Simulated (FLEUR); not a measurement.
# Magnetic state of LaCrAsO from several starts, part 2 of 3

Does LaCrAsO prefer parallel or opposed moments?

FLEUR MaX-R8.1; PBE; all-electron FLAPW, Dirac cores, scalar-relativistic bands.

So far, largest spin moment in the muffin-tin sphere (μB): step 2 (start 1: ferro ++) 2.27.

## 3. Run 2 (antiferro +-)

Reversing part of the moments tests the sign of the couplings between them.

inp.xml reads:

```
<?xml version="1.0" encoding="UTF-8" standalone="no"?>
<fleurInput fleurInputVersion="0.39">
   <comment>
      LaCrAsO
   </comment>
   <calculationSetup>
      <cutoffs Kmax="3.82" Gmax="11.5" GmaxXC="11.5" numbands="0"/>
      <scfLoop itmax="90" minDistance="0.00002" maxIterBroyd="15" imix="Anderson" alpha="0.05" precondParam="0.0" spinf="2.0" sdNocoIR="T"/>
      <coreElectrons ctail="T" frcor="F" kcrel="0" coretail_lmax="0"/>
      <xcFunctional name="pbe" relativisticCorrections="F"/>
      <magnetism jspins="2"/>
      <soc l_soc="F" theta="0.0" phi="0.0" spav="F"/>
      <expertModes spex="0" secvar="F"/>
      <geometryOptimization l_f="F" forcealpha="1.0" forcemix="BFGS" epsdisp="0.00001" epsforce="0.00001"/>
      <ldaU l_linMix="F" mixParam="0.05" spinf="1.0"/>
   </calculationSetup>
   <cell>
      <bzIntegration valenceElectrons="92.0" mode="hist" fermiSmearingEnergy="0.00367493">
         <kPointListSelection listName="default-1"/>
         <xi:include xmlns:xi="http://www.w3.org/2001/XInclude" href="kpts.xml"> </xi:include>
      </bzIntegration>
      <xi:include xmlns:xi="http://www.w3.org/2001/XInclude" href="sym.xml"> </xi:include>
      <bulkLattice scale="1.0">
         <bravaisMatrix>
            <row-1>    7.6367612147335198     0.0000000000000000     0.0000000000000000</row-1>
            <row-2>    0.0000000000000000     7.6367612147335198     0.0000000000000000</row-2>
            <row-3>    0.0000000000000000     0.0000000000000000    16.9816458734929796</row-3>
         </bravaisMatrix>
      </bulkLattice>
   </cell>
   <atomSpecies>
      <species name="Lanthanum (La)" element="La" atomicNumber="57">
         <mtSphere radius="2.78" gridPoints="919" logIncrement="0.014"/>
         <atomicCutoffs lmax="10" lnonsphr="8"/>
         <electronConfig flipSpins="F">
            <coreConfig>(1s1/2) (2s1/2) (2p1/2) (2p3/2) (3s1/2) (3p1/2) (3p3/2) (4s1/2) (3d3/2) (3d5/2) (4p1/2) (4p3/2) (4d3/2) (4d5/2)</coreConfig>
            <valenceConfig>(5s1/2) (5p1/2) (5p3/2) (6s1/2) (5d3/2) (5d5/2)</valenceConfig>
            <stateOccupation state="(5d3/2)" spinUp="0.200000" spinDown="0.200000"/>
            <stateOccupation state="(5d5/2)" spinUp="0.300000" spinDown="0.300000"/>
         </electronConfig>
         <energyParameters s="6" p="6" d="5" f="4"/>
         <lo type="SCLO" l="0" n="5" eDeriv="0"/>
         <lo type="SCLO" l="1" n="5" eDeriv="0"/>
      </species>
      <species name="Chromium (2.501" element="Cr" atomicNumber="24">
         <mtSphere radius="2.3" gridPoints="761" logIncrement="0.016"/>
         <atomicCutoffs lmax="8" lnonsphr="6"/>
         <electronConfig flipSpins="F">
            <coreConfig>(1s1/2) (2s1/2) (2p1/2) (2p3/2)</coreConfig>
            <valenceConfig>(3s1/2) (3p1/2) (3p3/2) (4s1/2) (3d3/2) (3d5/2)</valenceConfig>
            <stateOccupation state="(4s1/2)" spinUp="0.5" spinDown="0.5"/>
            <stateOccupation state="(3d3/2)" spinUp="1.0" spinDown="1.0"/>
            <stateOccupation state="(3d5/2)" spinUp="2.7505" spinDown="0.2495"/>
         </electronConfig>
         <energyParameters s="4" p="4" d="3" f="4"/>
         <lo type="SCLO" l="0" n="3" eDeriv="0"/>
         <lo type="SCLO" l="1" n="3" eDeriv="0"/>
      </species>
      <species name="Chromium (-2.501" element="Cr" atomicNumber="24">
         <mtSphere radius="2.3" gridPoints="761" logIncrement="0.016"/>
         <atomicCutoffs lmax="8" lnonsphr="6"/>
         <electronConfig flipSpins="F">
            <coreConfig>(1s1/2) (2s1/2) (2p1/2) (2p3/2)</coreConfig>
            <valenceConfig>(3s1/2) (3p1/2) (3p3/2) (4s1/2) (3d3/2) (3d5/2)</valenceConfig>
            <stateOccupation state="(4s1/2)" spinUp="0.5" spinDown="0.5"/>
            <stateOccupation state="(3d3/2)" spinUp="1.0" spinDown="1.0"/>
            <stateOccupation state="(3d5/2)" spinUp="0.2495" spinDown="2.7505"/>
         </electronConfig>
         <energyParameters s="4" p="4" d="3" f="4"/>
         <lo type="SCLO" l="0" n="3" eDeriv="0"/>
         <lo type="SCLO" l="1" n="3" eDeriv="0"/>
      </species>
      <species name="Arsenic (As)" element="As" atomicNumber="33">
         <mtSphere radius="2.3" gridPoints="761" logIncrement="0.016"/>
         <atomicCutoffs lmax="8" lnonsphr="6"/>
         <electronConfig flipSpins="F">
            <coreConfig>(1s1/2) (2s1/2) (2p1/2) (2p3/2) (3s1/2) (3p1/2) (3p3/2)</coreConfig>
            <valenceConfig>(4s1/2) (3d3/2) (3d5/2) (4p1/2) (4p3/2)</valenceConfig>
            <stateOccupation state="(4p1/2)" spinUp="0.500000" spinDown="0.500000"/>
            <stateOccupation state="(4p3/2)" spinUp="1.000000" spinDown="1.000000"/>
         </electronConfig>
         <energyParameters s="4" p="4" d="3" f="4"/>
      </species>
      <species name="Oxygen (O)" element="O" atomicNumber="8">
         <mtSphere radius="1.57" gridPoints="519" logIncrement="0.02"/>
         <atomicCutoffs lmax="6" lnonsphr="4"/>
         <electronConfig flipSpins="F">
            <coreConfig>(1s1/2)</coreConfig>
            <valenceConfig>(2s1/2) (2p1/2) (2p3/2)</valenceConfig>
            <stateOccupation state="(2p1/2)" spinUp="0.666667" spinDown="0.666667"/>
            <stateOccupation state="(2p3/2)" spinUp="1.333333" spinDown="1.333333"/>
         </electronConfig>
         <energyParameters s="2" p="2" d="3" f="4"/>
      </species>
   </atomSpecies>
   <atomGroups>
      <atomGroup species="Lanthanum (La)">
         <relPos label="                   1">1.000/2.000 .0000000000 .1365000000</relPos>
         <relPos label="                   2">.0000000000 1.000/2.000 -.1365000000</relPos>
         <force calculate="T" relaxXYZ="TTT"/>
      </atomGroup>
      <atomGroup species="Chromium (2.501">
         <relPos label="                   3">.0000000000 .0000000000 1.000/2.000</relPos>
         <force calculate="T" relaxXYZ="TTT"/>
      </atomGroup>
      <atomGroup species="Chromium (-2.501">
         <relPos label="                   4">1.000/2.000 1.000/2.000 1.000/2.000</relPos>
         <force calculate="T" relaxXYZ="TTT"/>
      </atomGroup>
      <atomGroup species="Arsenic (As)">
         <relPos label="                   5">1.000/2.000 .0000000000 -.3375000000</relPos>
         <relPos label="                   6">.0000000000 1.000/2.000 .3375000000</relPos>
         <force calculate="T" relaxXYZ="TTT"/>
      </atomGroup>
      <atomGroup species="Oxygen (O)">
         <relPos label="                   7">.0000000000 .0000000000 .0000000000</relPos>
         <force calculate="T" relaxXYZ="TTT"/>
      </atomGroup>
      <atomGroup species="Oxygen (O)">
         <relPos label="                   8">1.000/2.000 1.000/2.000 .0000000000</relPos>
         <force calculate="T" relaxXYZ="TTT"/>
      </atomGroup>
   </atomGroups>
   <output dos="F" band="F" slice="F">
      <bandDOS minEnergy="-.5*Htr" maxEnergy="0.5*Htr" sigma="0.015" storeEVData="T"/>
      <plotting iplot="0" polar="F">
         <plot TwoD="T" vec1="  1.0  0.0  0.0" vec2="  0.0  1.0  0.0" vec3="  0.0  0.0  1.0" zero="  0.0  0.0  0.0" file="plot"/>
      </plotting>
      <moessbauerParams electricFieldGradient="F" isomerShift="F" coreHyperfine="F" valenceHyperfine="F"/>
   </output>
</fleurInput>
```

crystal.txt reads:

```
LaCrAsO
&input film=F cartesian=F /
4.04120000000  0.00000000000  0.00000000000
0.00000000000  4.04120000000  0.00000000000
0.00000000000  0.00000000000  8.98630000000
1.8897261246
1.0 1.0 1.0

8
57 0.50000000000  0.00000000000  0.13650000000
57 0.00000000000  0.50000000000  0.86350000000
24 0.00000000000  0.00000000000  0.50000000000 : 2.501
24 0.50000000000  0.50000000000  0.50000000000 : -2.501
33 0.50000000000  0.00000000000  0.66250000000
33 0.00000000000  0.50000000000  0.33750000000
8 0.00000000000  0.00000000000  0.00000000000
8 0.50000000000  0.50000000000  0.00000000000

&kpt div1=8 div2=8 div3=4 gamma=T /
```

The run is started by

```sh
$ OMP_NUM_THREADS=1 inpgen -f crystal.txt > inpgen.log  # inp.xml is then edited as shown
$ OMP_NUM_THREADS=1 mpirun -n 4 fleur_MPI > fleur.log
```

The program printed:

```text
[banner, memory and clock lines left out]
Welcome to FLEUR        (www.flapw.de)
      MaX-Release 8.1          (www.max-centre.eu)

 ========== k-point set info ==========
 Selected k-point list: default-1
 k-point list type: mesh
 0 x 0 x 0
 Number of k points: 48

 ------------Calculation Setup---------------------------
 Number of PE/node        :            4
 Number of OMP-threads    :            1
 k-points in parallel     :            4
 pe's per k-point         :            1
 No of k-point loops      :           12
 Eigenvalue solver        :       lapack
 Number of basis functions:         1012
 Approximate size of matrices (H+S) per k-point:         0.031 GB
 Iteration:     1   Distance:      28.41992266 me/bohr^3
 Iteration:     2   Distance:      15.30709636 me/bohr^3
 Iteration:     3   Distance:      10.97584523 me/bohr^3
 Iteration:     4   Distance:       5.92104555 me/bohr^3
 Iteration:     5   Distance:       5.19208944 me/bohr^3
 Iteration:     6   Distance:       4.81354867 me/bohr^3
 Iteration:     7   Distance:       2.61673599 me/bohr^3
 Iteration:     8   Distance:       1.85317385 me/bohr^3
 Iteration:     9   Distance:       0.94917507 me/bohr^3
 Iteration:    10   Distance:       0.92192134 me/bohr^3
[... 13 iterations left out ...]
 Iteration:    24   Distance:       0.00217926 me/bohr^3
 Iteration:    25   Distance:       0.00130595 me/bohr^3
 Iteration:    26   Distance:       0.00040017 me/bohr^3
 Iteration:    27   Distance:       0.00041206 me/bohr^3
 Iteration:    28   Distance:       0.00008624 me/bohr^3
 Iteration:    29   Distance:       0.00013110 me/bohr^3
 Iteration:    30   Distance:       0.00012921 me/bohr^3
 Iteration:    31   Distance:       0.00010159 me/bohr^3
 Iteration:    32   Distance:       0.00003205 me/bohr^3
 Iteration:    33   Distance:       0.00001874 me/bohr^3

 ********************************************************************
 Run finished successfully
 Stop message:
   all done
 ********************************************************************

--- out.xml (last complete iteration) ---
<iteration numberForCurrentRun="   33" overallNumber="   33">
         [... left out ...]
         <bandgap value="0.0114175716" units="eV"/>
         <sumValenceSingleParticleEnergies value="-42.2210472582" units="Htr"/>
         <FermiEnergy value="0.3491527118" units="Htr"/>
         <valenceDensity>
            <mtCharges spin="1">
               <mtCharge atomType="1" total="4.3428576" s="1.0221846" p="2.8418582" d="0.3302855" f="0.1298215"/>
               <mtCharge atomType="2" total="7.5490209" s="1.1370967" p="3.1288857" d="3.2740181" f="0.0074733"/>
               <mtCharge atomType="3" total="4.9718747" s="1.1058449" p="3.0994278" d="0.7559611" f="0.0086688"/>
               <mtCharge atomType="4" total="6.6755448" s="0.6747989" p="0.9896875" d="5.0024992" f="0.0068321"/>
               <mtCharge atomType="5" total="2.5406154" s="0.7839086" p="1.7524144" d="0.0036799" f="0.0005295"/>
               <mtCharge atomType="6" total="2.5463578" s="0.7841698" p="1.7577621" d="0.0038043" f="0.0005384"/>
            </mtCharges>
            <mtCharges spin="2">
               <mtCharge atomType="1" total="4.3428578" s="1.0221846" p="2.8418582" d="0.3302856" f="0.1298216"/>
               <mtCharge atomType="2" total="4.9718721" s="1.1058446" p="3.0994274" d="0.7559592" f="0.0086688"/>
               <mtCharge atomType="3" total="7.5490191" s="1.1370968" p="3.1288858" d="3.2740161" f="0.0074733"/>
               <mtCharge atomType="4" total="6.6755457" s="0.6747989" p="0.9896884" d="5.0024992" f="0.0068321"/>
               <mtCharge atomType="5" total="2.5463585" s="0.7841701" p="1.7577626" d="0.0038043" f="0.0005384"/>
               <mtCharge atomType="6" total="2.5406149" s="0.7839083" p="1.7524143" d="0.0036799" f="0.0005295"/>
            </mtCharges>
            <spinDependentCharge spin="1" total="46.0000013" interstitial="6.3553279" mtSpheres="39.6446735"/>
            <spinDependentCharge spin="2" total="45.9999987" interstitial="6.3553270" mtSpheres="39.6446717"/>
            <totalCharge value="92.0000000000"/>
         </valenceDensity>
         [... left out ...]
         <magneticMomentsInMTSpheres units="muBohr">
            <globalMagMoment atomType="1" vec="0.00000   0.00000   0.00000"/>
            <localMagMoment atomType="1" vec="0.00000   0.00000   0.00000"/>
            <globalMagMoment atomType="2" vec="0.00000   0.00000   2.57715"/>
            <localMagMoment atomType="2" vec="0.00000   0.00000   2.57715"/>
            <globalMagMoment atomType="3" vec="0.00000   0.00000  -2.57714"/>
            <localMagMoment atomType="3" vec="0.00000   0.00000  -2.57714"/>
            <globalMagMoment atomType="4" vec="0.00000   0.00000   0.00000"/>
            <localMagMoment atomType="4" vec="0.00000   0.00000   0.00000"/>
            <globalMagMoment atomType="5" vec="0.00000   0.00000  -0.00574"/>
            <localMagMoment atomType="5" vec="0.00000   0.00000  -0.00574"/>
            <globalMagMoment atomType="6" vec="0.00000   0.00000   0.00574"/>
            <localMagMoment atomType="6" vec="0.00000   0.00000   0.00574"/>
         </magneticMomentsInMTSpheres>
         [... left out ...]
         <totalEnergy value="   -23770.1333866590" units="Htr">
            <sumOfEigenvalues value="   -14371.5572434084">
               <coreElectrons value="-14329.3361961502"/>
               <valenceElectrons value="-42.2210472582"/>
            </sumOfEigenvalues>
            <densityCoulombPotentialIntegral value="-38560.0052707608"/>
            <densityEffectivePotentialIntegral value="-39460.4669163216"/>
            <chargeDenXCDenIntegral value="-691.0464365816"/>
            <FockExchangeEnergyValence value="0.0000000000"/>
            <FockExchangeEnergyCore value="0.0000000000"/>
         [... left out ...]
            <tkbTimesEntropy value="0.0046555416"/>
            <freeEnergy value="-23770.1380422005"/>
            <extrapolationTo0K value="-23770.1357144298"/>
         </totalEnergy>
         <densityConvergence units="me/bohr^3">
            <chargeDensity spin="1" distance="0.0000118761"/>
            <chargeDensity spin="2" distance="0.0000112856"/>
            <overallChargeDensity distance="0.0000187411"/>
            <spinDensity distance="0.0000136229"/>
         </densityConvergence>
      </iteration>
```

Run time: 18 min. Hardware: 4 MPI ranks of Arm Neoverse V1, shared host; peak memory 0.72 GiB.

Spin moment in the muffin-tin sphere by atom:

| atom | spin moment in the muffin-tin sphere (μB) |
| --- | --- |
| La1 | 0.00 |
| La2 | 0.00 |
| Cr3 | 2.58 |
| Cr4 | -2.58 |
| As5 | 0.00 |
| As6 | 0.00 |
| O7 | -0.01 |
| O8 | 0.01 |

This step gave:

```yaml
free_energy: -646818.4074 eV
program_s_band_gap_on_this_mesh_in_a_metal_only_a_level_spacing: 0.01142 eV
magnetization: 0 μB
final_state: antiferromagnetic
```

It lies 140 meV a seeded atom under the first start, and its largest moment is 2.58 μB against 2.27 μB.

## 4. Ranking

Free energies are divided by the number of seeded atoms.

Orders:

| start | final state | typed order kept | energy over the lowest (meV a seeded atom) | largest sphere moment (μB) | net moment (μB a primitive cell) | mesh matched | CPU time (s) |
| --- | --- | --- | --- | --- | --- | --- | --- |
| ferro ++ | ferromagnetic, with opposed induced moments | yes | 139.7 | 2.269 | 4.653 | yes | 1904 |
| antiferro +- | antiferromagnetic | yes | 0 | 2.577 | 0 | yes | 4315 |

(Continued in part 3 of 3.)

[Logs and program files are shortened in this print: banners, set-up blocks, solver, clock and traceback lines can be left out without a mark of their own.]

[Logs are printed without paths, hosts, clocks, repeated set-up lines and the standing remarks that a program may print on its own settings, such as how far it seeks lower states.]

[Hosts, paths, dates, database ids (printed as entryN), source tags and the programs' standing remarks are cut or masked in the printed files.]

[Where a cell is said to come from a database of computed structures, the database is the Materials Project.]
